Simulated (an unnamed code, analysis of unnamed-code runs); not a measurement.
## A hop of Li in Li5SbO5 (C2/m), charge −1

How high is the barrier when Li changes place in Li5SbO5 (C2/m)? The case: V_Li hop (2.6 Å), charge −1, in a cell of 88 host atoms with 1 Li taken out.

Program: the unnamed code. Level of theory: plane-wave PAW DFT, PBEsol; nudged elastic band between two relaxed defect structures at fixed charge in a uniform background. Results are calculated unless marked as measured.

This is a report of a sequence of runs, with most program output left out.

### Step 1. Set-up

The cell holds 87 atoms: 39 Li, 8 Sb and 40 O. Cell: a = 10.478 Å, b = 10.478 Å, c = 11.601 Å, α = 107.4°, β = 107.4°, γ = 45.2°. It derives from Li5SbO5 (space group C2/m). Nearest the centre at fractional (0.750, 0.500, 0.500): Li47 at 1.31 Å, O73 at 1.55 Å, O66 at 1.55 Å, Li60 at 2.36 Å, Li67 at 2.37 Å, O86 at 2.51 Å, O53 at 2.51 Å, O63 at 2.62 Å. The cell carries charge −1.

The cell's shortest repeat is 8.1 Å.

### Step 2. Relaxation of the start point, charge −1

A barrier is counted from a minimum, so both ends are relaxed first. Small random displacements break the symmetry of the ideal sites, so that the defect can distort if it gains by it. The charge of −1 is set by the electron count, and a uniform background keeps the cell neutral.

Input file qm1.start/input.yaml:

```yaml
crystal:
  lattice:
    - [9.67252122, -4.02857645, -0.00426987]
    - [9.67252122, 4.02857645, -0.00426987]
    - [-3.76185088, 0.0, 10.97365054]
  atoms:
    - { symbol: Li, position: [0.14416166, 0.14416166, 0.3285463] }
    - { symbol: Li, position: [0.0, 0.0, 0.25] }
    - { symbol: Li, position: [0.34427385, 0.34427385, 0.43001393] }
    - { symbol: Li, position: [0.15572615, 0.15572615, 0.06998607] }
    - { symbol: Li, position: [0.35583834, 0.35583834, 0.1714537] }
    - { symbol: Sb, position: [0.0, 0.0, 0.0] }
    - { symbol: O, position: [0.07251339, 0.07251339, 0.41288108] }
    - { symbol: O, position: [0.25, 0.25, 0.0] }
[... 75 atom lines left out ...]
    - { symbol: O, position: [0.75, 0.75, 0.5] }
    - { symbol: O, position: [0.92104472, 0.92104472, 0.84073075] }
    - { symbol: O, position: [0.57895528, 0.57895528, 0.65926925] }
    - { symbol: O, position: [0.92748661, 0.92748661, 0.58711892] }
total_charge: -1
basis:
  ecutwfc: 420
  xc_grid: 2
hamiltonian:
  xc: pbesol
kpoints:
  mp_grid: { grid: [1, 1, 1], shift: [0.25, 0.25, 0.25] }
scf:
  occupations: { method: fixed }
  max_iter: 100
output:
  forces: true
relax:
  f_tol: 0.02
  max_steps: 70
  random_displacement: { amplitude: 0.03, seed: 3976 }
```

Run with:

```
$ dft run input.yaml --threads 32 --pin off --max-ram 84787MiB --backend cuda --events-out ev --progress --plain --runs-dir out --max-vram 78GiB
```

The job ended after 5.2 s (1 × NVIDIA GB200 with 32 threads of Arm Neoverse V2, shared host; peak memory 1.3 GiB).

Relaxation path:

```tsv
step	energy less that of the first step (eV)	largest force component (eV/Å)
1	0.0000	2.8290
2	-0.9705	0.6692
3	-1.1779	0.0895
4	-1.1979	0.0577
5	-1.2119	0.0561
6	-1.2182	0.0096
7	-1.2182	0.0095
```

The atoms that moved most (Å, from the sites as typed, ahead of the random displacement, the mean shift of all atoms taken out):

```tsv
atom	dx	dy	dz	length
O19	0.085	-0.004	-0.230	0.245
O84	0.176	-0.002	0.097	0.201
O74	0.005	0.000	0.195	0.196
O41	-0.035	0.003	-0.190	0.193
O63	0.035	-0.004	0.187	0.191
O8	-0.004	0.003	-0.178	0.179
O30	0.007	0.003	0.176	0.176
O66	0.033	-0.171	0.023	0.175
```

Neighbours of Li47 at the end:

```tsv
atom	distance (Å)
O66	1.968
O73	1.991
O53	2.069
O7	2.102
O63	2.265
Li67	2.577
Li60	2.600
Li15	2.622
```

This step gave:

| Property | Result |
| --- | --- |
| free energy | -81672.7242 eV |
| r.m.s. move of the farther half of the atoms | 0.07013 Å |
| largest move from the ideal geometry of this structure, a common shift of the far atoms taken out | 0.2479 Å |

The relaxation gained 1.218 eV and ended with a largest force component of 0.0095 eV/Å.

### Step 3. Relaxation of the end point, charge −1

The end point is relaxed in the same cell and settings, so that the two energies compare. Atoms more than 3.2 Å from the middle of the hop start where the first relaxation left them, the nearer ones on or close to their ideal places, with small random displacements.

Input file qm1.end/input.yaml:

```yaml
crystal:
  lattice:
    - [9.67252122, -4.02857645, -0.00426987]
    - [9.67252122, 4.02857645, -0.00426987]
    - [-3.76185088, 0.0, 10.97365054]
  atoms:
    - { symbol: Li, position: [0.14646273, 0.14645834, 0.33411042] }
    - { symbol: Li, position: [-0.00545361, 0.00623337, 0.25159836] }
[... 12 atom lines left out ...]
    - { symbol: Li, position: [0.15572615, 0.15572615, 0.56998607] }
[... 23 atom lines left out ...]
    - { symbol: Sb, position: [0.0, 0.5, 0.5] }
[... 7 atom lines left out ...]
    - { symbol: Li, position: [0.65551, 0.65551, 0.570323] }
[... 5 atom lines left out ...]
    - { symbol: O, position: [0.92104472, 0.42104472, 0.34073075] }
[... 6 atom lines left out ...]
    - { symbol: Li, position: [0.85583834, 0.35583834, 0.6714537] }
[... 2 atom lines left out ...]
    - { symbol: O, position: [0.75, 0.25, 0.5] }
[... 2 atom lines left out ...]
    - { symbol: O, position: [0.92748661, 0.42748661, 0.58711892] }
    - { symbol: Li, position: [0.64416166, 0.64416166, 0.3285463] }
[... 5 atom lines left out ...]
    - { symbol: O, position: [0.57251339, 0.57251339, 0.41288108] }
[... 8 atom lines left out ...]
    - { symbol: Sb, position: [0.5, 0.5, 0.5] }
[... 1 atom line left out ...]
    - { symbol: O, position: [0.75, 0.75, 0.5] }
[... 1 atom line left out ...]
    - { symbol: O, position: [0.57895528, 0.57895528, 0.65926925] }
    - { symbol: O, position: [0.93214308, 0.92409706, 0.58755642] }
total_charge: -1
basis:
  ecutwfc: 420
  xc_grid: 2
hamiltonian:
  xc: pbesol
kpoints:
  mp_grid: { grid: [1, 1, 1], shift: [0.25, 0.25, 0.25] }
scf:
  occupations: { method: fixed }
  max_iter: 100
output:
  forces: true
relax:
  f_tol: 0.02
  max_steps: 70
  random_displacement: { amplitude: 0.01, seed: 3976 }
```

Elapsed: 3.7 s, on 1 × NVIDIA GB200 with 32 threads; peak memory 1.3 GiB; 16 s of CPU time.

The steps of the relaxation:

```tsv
step	energy less that of the first step (eV)	largest force component (eV/Å)
1	0.0000	1.8574
2	-0.9126	0.3832
3	-1.0706	0.2168
4	-1.1134	0.0618
5	-1.1190	0.0172
6	-1.1192	0.0163
```

The atoms that moved most (Å, from the sites as typed, ahead of the random displacement):

```tsv
atom	dx	dy	dz	length
O41	-0.048	-0.005	0.423	0.426
O63	-0.181	-0.006	-0.112	0.213
O7	-0.037	-0.208	-0.020	0.212
O21	0.022	0.195	-0.017	0.197
O53	0.138	0.077	-0.058	0.168
O73	-0.036	0.161	-0.020	0.166
O84	0.025	0.000	0.164	0.166
Li38	-0.121	0.080	-0.072	0.161
```

Neighbours of Li47 at the end:

```tsv
atom	distance (Å)
O73	1.991
O66	2.027
O86	2.070
O44	2.189
O84	2.196
Li60	2.572
Li25	2.645
Li67	2.656
```

Numbers from this step:

```yaml
free_energy: -81672.7184 eV
r_m_s_move_of_the_farther_half_of_the_atoms: 0.06407 Å
largest_move_from_the_ideal_geometry_of_this_structure_a_common_shift_of_the_far_atoms_taken_out: 0.2535 Å
```

The relaxation gained 1.119 eV and ended with a largest force component of 0.016 eV/Å. The end lies 0.006 eV above the start.

### Step 4. Nudged elastic band, charge −1

5 movable images are laid between the ends on a pair-potential path, which keeps atoms from colliding in the first guess. Each image feels the true force across the path and a spring force along it. The highest image is set to climb to the top of the path.

This step: plane-wave PAW DFT, PBEsol; nudged elastic band between two relaxed defect structures at fixed charge in a uniform background.

Input file qm1.neb/input.yaml:

```yaml
crystal:
  lattice:
    - [9.67252122, -4.02857645, -0.00426987]
    - [9.67252122, 4.02857645, -0.00426987]
    - [-3.76185088, 0.0, 10.97365054]
  atoms:
    - { symbol: Li, position: [0.14623614, 0.14683031, 0.33405448] }
    - { symbol: Li, position: [-0.0056802, 0.00660534, 0.25154242] }
    - { symbol: Li, position: [0.34378018, 0.34137923, 0.4285804] }
    - { symbol: Li, position: [0.15363358, 0.15505736, 0.06956257] }
    - { symbol: Li, position: [0.35842668, 0.35757173, 0.17542101] }
    - { symbol: Sb, position: [0.00014681, 0.00033832, 4.404e-05] }
    - { symbol: O, position: [0.06801712, 0.07681443, 0.41209019] }
    - { symbol: O, position: [0.24629884, 0.24714157, -0.01634202] }
    - { symbol: O, position: [0.429778, 0.40980973, 0.34124818] }
    - { symbol: O, position: [0.06988554, 0.08860951, 0.1595208] }
    - { symbol: O, position: [0.43068499, 0.42295459, 0.08599484] }
    - { symbol: Li, position: [0.14525125, 0.14491979, 0.8262527] }
    - { symbol: Li, position: [0.00806183, -0.00550084, 0.74814089] }
    - { symbol: Li, position: [0.3423273, 0.34390651, 0.92782135] }
    - { symbol: Li, position: [0.1545675, 0.15283289, 0.57137651] }
    - { symbol: Li, position: [0.35683077, 0.35756015, 0.6712589] }
    - { symbol: Sb, position: [0.0007852, 0.00040072, 0.50003431] }
    - { symbol: O, position: [0.07658009, 0.06891855, 0.9124556] }
    - { symbol: O, position: [0.25086053, 0.24996037, 0.47897507] }
    - { symbol: O, position: [0.41142919, 0.4307419, 0.84141992] }
    - { symbol: O, position: [0.09268576, 0.06437943, 0.66017197] }
    - { symbol: O, position: [0.42276456, 0.42836687, 0.58409487] }
    - { symbol: Li, position: [0.14752102, 0.6450513, 0.33232537] }
    - { symbol: Li, position: [0.00130103, 0.50107343, 0.25190037] }
    - { symbol: Li, position: [0.35751879, 0.83463858, 0.43516308] }
    - { symbol: Li, position: [0.15684858, 0.6560542, 0.07105991] }
    - { symbol: Li, position: [0.35515003, 0.85295658, 0.17189975] }
    - { symbol: Sb, position: [-0.00057807, 0.50043778, -0.00020545] }
    - { symbol: O, position: [0.06928487, 0.57618659, 0.41156829] }
    - { symbol: O, position: [0.25325435, 0.75391465, 0.01599277] }
    - { symbol: O, position: [0.43038877, 0.909759, 0.34083307] }
    - { symbol: O, position: [0.08836801, 0.57099356, 0.15891415] }
    - { symbol: O, position: [0.42228092, 0.93262839, 0.08800736] }
    - { symbol: Li, position: [0.14070554, 0.64164405, 0.82399963] }
    - { symbol: Li, position: [-0.00557707, 0.50265177, 0.74758784] }
    - { symbol: Li, position: [0.34659004, 0.84504703, 0.93001832] }
    - { symbol: Li, position: [0.15593237, 0.65271506, 0.56689253] }
    - { symbol: Li, position: [0.37076538, 0.85098341, 0.67170567] }
    - { symbol: Sb, position: [-0.00084308, 0.50086387, 0.50078526] }
    - { symbol: O, position: [0.06673393, 0.57781177, 0.91264583] }
    - { symbol: O, position: [0.24455425, 0.74526549, 0.48263368] }
    - { symbol: O, position: [0.43156604, 0.91160116, 0.8420296] }
    - { symbol: O, position: [0.08671985, 0.57258549, 0.65925017] }
    - { symbol: O, position: [0.40996667, 0.9500645, 0.58861714] }
    - { symbol: Li, position: [0.64056027, 0.14134543, 0.32610105] }
    - { symbol: Li, position: [0.49811666, -0.00180259, 0.25221699] }
    - { symbol: Li, position: [0.83907533, 0.35603139, 0.43707275] }
    - { symbol: Li, position: [0.65372947, 0.15481263, 0.0688359] }
    - { symbol: Li, position: [0.85829007, 0.35960452, 0.17702352] }
    - { symbol: Sb, position: [0.49999905, -4.479e-05, -3.508e-05] }
    - { symbol: O, position: [0.57632732, 0.0683175, 0.41213294] }
    - { symbol: O, position: [0.74588476, 0.2455991, -0.01580114] }
    - { symbol: O, position: [0.91138561, 0.43118688, 0.341795] }
    - { symbol: O, position: [0.5694421, 0.08780731, 0.15799889] }
    - { symbol: O, position: [0.93252659, 0.42292947, 0.08730936] }
    - { symbol: Li, position: [0.64657584, 0.14513661, 0.8289458] }
    - { symbol: Li, position: [0.50511279, -0.00305217, 0.7476126] }
    - { symbol: Li, position: [0.84209743, 0.34495939, 0.92787866] }
    - { symbol: Li, position: [0.65484614, 0.15796009, 0.56958695] }
    - { symbol: Li, position: [0.83859737, 0.37490437, 0.66557818] }
    - { symbol: Sb, position: [0.50164411, -0.00160077, 0.50086879] }
    - { symbol: O, position: [0.57771124, 0.06741532, 0.91213435] }
    - { symbol: O, position: [0.75571017, 0.25470684, 0.51699602] }
    - { symbol: O, position: [0.90982254, 0.43098714, 0.84075465] }
    - { symbol: O, position: [0.57427145, 0.08723547, 0.66042213] }
    - { symbol: O, position: [0.95087197, 0.40852247, 0.58913622] }
    - { symbol: Li, position: [0.64284622, 0.64066175, 0.33212279] }
    - { symbol: Li, position: [0.50428965, 0.49156452, 0.25005456] }
    - { symbol: Li, position: [0.84363317, 0.84462392, 0.43228509] }
    - { symbol: Li, position: [0.65707127, 0.65576024, 0.0718429] }
    - { symbol: Li, position: [0.85416317, 0.85538563, 0.17124057] }
    - { symbol: Sb, position: [0.49995462, 0.50007854, 0.00013158] }
    - { symbol: O, position: [0.57267142, 0.56393483, 0.40699323] }
    - { symbol: O, position: [0.75377255, 0.75387771, 0.01773844] }
    - { symbol: O, position: [0.91082159, 0.93170374, 0.33987395] }
    - { symbol: O, position: [0.58819208, 0.56938099, 0.15847614] }
    - { symbol: O, position: [0.92345656, 0.9319749, 0.08776483] }
    - { symbol: Li, position: [0.63899813, 0.64231834, 0.82285883] }
    - { symbol: Li, position: [0.49231484, 0.50546488, 0.74785994] }
    - { symbol: Li, position: [0.84640599, 0.84558366, 0.93019731] }
    - { symbol: Li, position: [0.85524502, 0.85366377, 0.66648405] }
    - { symbol: Sb, position: [0.50032473, 0.50065453, 0.50037658] }
    - { symbol: O, position: [0.5686653, 0.57684637, 0.91422175] }
    - { symbol: O, position: [0.76113883, 0.76072041, 0.50875505] }
    - { symbol: O, position: [0.93056003, 0.91192816, 0.84078458] }
    - { symbol: O, position: [0.56122667, 0.58443694, 0.66386582] }
    - { symbol: O, position: [0.93191649, 0.92446902, 0.58750048] }
total_charge: -1
basis:
  ecutwfc: 420
  xc_grid: 2
hamiltonian:
  xc: pbesol
kpoints:
  mp_grid: { grid: [1, 1, 1], shift: [0.25, 0.25, 0.25] }
scf:
  occupations: { method: fixed }
  max_iter: 100
output:
  forces: true
neb:
  images: 5
  f_tol: 0.04
  climbing: true
  initial_path: idpp
  max_iterations: 45
  order_check: true
  final_atoms:
    - { symbol: Li, position: [0.12519092, 0.16057365, 0.33401625] }
    - { symbol: Li, position: [-0.00335368, 0.00388311, 0.25212125] }
[... 22 atom lines left out ...]
    - { symbol: Li, position: [0.34730887, 0.84576215, 0.42855044] }
[... 13 atom lines left out ...]
    - { symbol: Sb, position: [-0.00037637, 0.49965734, 0.49948283] }
[... 7 atom lines left out ...]
    - { symbol: Li, position: [0.66550942, 0.64237218, 0.56443906] }
[... 5 atom lines left out ...]
    - { symbol: O, position: [0.91740407, 0.43711947, 0.33590023] }
[... 6 atom lines left out ...]
    - { symbol: Li, position: [0.85910956, 0.35767379, 0.66789516] }
[... 2 atom lines left out ...]
    - { symbol: O, position: [0.73932388, 0.23826356, 0.49021746] }
[... 2 atom lines left out ...]
    - { symbol: O, position: [0.93614216, 0.42755529, 0.59295056] }
    - { symbol: Li, position: [0.6500983, 0.63013656, 0.32900881] }
[... 5 atom lines left out ...]
    - { symbol: O, position: [0.55017466, 0.59061876, 0.41149643] }
[... 8 atom lines left out ...]
    - { symbol: Sb, position: [0.50174555, 0.498457, 0.49899989] }
[... 1 atom line left out ...]
    - { symbol: O, position: [0.75402972, 0.75458724, 0.51531538] }
[... 1 atom line left out ...]
    - { symbol: O, position: [0.59045645, 0.56818734, 0.65813662] }
    - { symbol: O, position: [0.92387762, 0.9310807, 0.58828356] }
```

Run time: 32 s. Hardware: 1 × NVIDIA GB200 with 32 threads; peak memory 2.1 GiB.

The path, image by image:

```tsv
image	path (Å)	energy (eV)	Li47: x, y, z (Å)
0	0.000	0.0000	9.915, -1.946, 4.791
1	0.668	0.0090	9.897, -1.890, 4.791
2	1.332	0.2490	10.036, -1.460, 5.085
3	1.995	0.5510	10.208, -1.008, 5.482
4	2.462	0.3780	10.326, -0.687, 5.766
5	2.929	0.0980	10.455, -0.369, 6.022
6	3.396	0.0060	10.527, -0.093, 6.188
```

This step gave:

```yaml
free_energy: -81672.1733 eV
barrier_forward: 0.5509 eV
barrier_backward: 0.5451 eV
end_less_start: 0.005770 eV
hop_length: 2.400 Å
```

Track of the atom that was set to move:

```tsv
image	x (Å)	y (Å)	z (Å)	nearest neighbour	distance (Å)
0	9.915	-1.946	4.791	O	1.968
1	9.897	-1.89	4.791	O	1.983
2	10.04	-1.46	5.085	O	1.861
3	10.21	-1.008	5.482	O	1.806
4	10.33	-0.687	5.766	O	1.831
5	10.46	-0.369	6.022	O	1.92
6	10.53	-0.093	6.188	O	1.991
```

The band met its tolerance of 0.04 eV/Å after 12 iterations, with image 3 on top (the start counts as 0). Li47, which moves farthest between the ends, has 4 O at 1.97 to 2.10 Å nearest at the start and 2 O at 1.81 Å at the top.

(Continued in part 2 of 2.)

[Logs are printed without paths, hosts, clocks, repeated set-up lines and the standing remarks that a program may print on its own settings, such as how far it seeks lower states.]

[Hosts, paths, dates, database ids (printed as entryN), source tags and the programs' standing remarks are cut or masked in the printed files.]
